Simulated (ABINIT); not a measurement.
PtSe2 (P-3m1), treated twice.

Symmetry: P-3m1, No. 164, trigonal system. Conventional cell: a = 3.717 Å, b = 3.717 Å, c = 5.820 Å, α = 90.00°, β = 90.00°, γ = 120.00°. Pt has 6 Se at 2.52 Å nearest. Nearest to Se lie 3 Pt at 2.52 Å. Farther neighbours and most contacts between anions are not listed.

```xyz
3
Lattice="3.7173 0.0000 0.0000 -1.8587 3.2193 0.0000 0.0000 0.0000 5.8201" Properties=species:S:1:pos:R:3 pbc="T T T"
Pt    0.0000    0.0000    0.0000
Se    1.8587    1.0731    4.5083
Se    0.0000    2.1462    1.3118
```

The cell and positions are those that the Materials Project relaxed with its own functionals (PBE, PBE+U or r2SCAN), kept fixed. Spin-orbit coupling is left out unless a run names it.

The first (ABINIT, G0W0 on PBEsol, norm-conserving files, 3×3×2 mesh, 128 bands, screening to 106.1 eV, Godby-Needs plasmon pole) moved the gap on the mesh from 0.70 eV to 1.41 eV.

Question: What gap does the second give (ABINIT, evGW0 on PBEsol, norm-conserving files, 3×3×2 mesh, 128 bands, screening to 106.1 eV, Godby-Needs plasmon pole, carried to self-consistency)?

1.48 eV, that is +0.07 eV from the first. Updating the levels in G widens the gap a little.

A denser mesh or path gives a starting gap of 0.55 eV: the GW mesh misses a band edge, so its gaps are not the fundamental one.

The 3×3×2 mesh is coarse for this cell, which bears on the long-range parts of exchange and screening.

Measured cost of this study's runs, whether or not they are used above (ABINIT, PBEsol, PtSe2, 3 atoms, cutoff 48 Ha), all on 4 MPI ranks of Arm Neoverse V1, shared host:

| run | k-mesh | bands | screening cutoff | frequencies | runs | wall time |
| --- | --- | --- | --- | --- | --- | --- |
| SCF | 6×6×4 | – | – | – | 1 | 1.9 min |
| states at fixed density | 3×3×2 | 140 | – | – | 1 | 82 s |
| screening | 3×3×2 | 128 | 3.9 Ha | plasmon pole | 1 | 47 s |
| G0W0 self-energy | 3×3×2 | 128 | 3.9 Ha | plasmon pole | 1 | 14 s |
| evGW0 self-energy, one cycle | 3×3×2 | 128 | 3.9 Ha | plasmon pole | 4 | 62 to 63 s each |

Each time is that of one step. Some steps read the files of earlier runs, which need not all be listed here.

[Paths, hosts, dates, memory and timing lines, banners, echoed tables and standing remarks are left out of the program output.]

[Logs are printed without paths, hosts, clocks, repeated set-up lines and the standing remarks that a program may print on its own settings, such as how far it seeks lower states.]

[Runs of the session that timed out or met a known fault of the program may be left out.]

[Hosts, paths, dates, database ids (printed as entryN), source tags and the programs' standing remarks are cut or masked in the printed files.]

[G0W0 gaps are taken among the corrected bands and points alone; a level outside them can change the order at an edge.]

[Where the unnamed code stands beside ABINIT at settings called matched, ABINIT's density can come from a denser mesh and the files from another edition; pairs whose starting gaps differed by over 0.03 eV were left out, so agreement reads better than it is.]
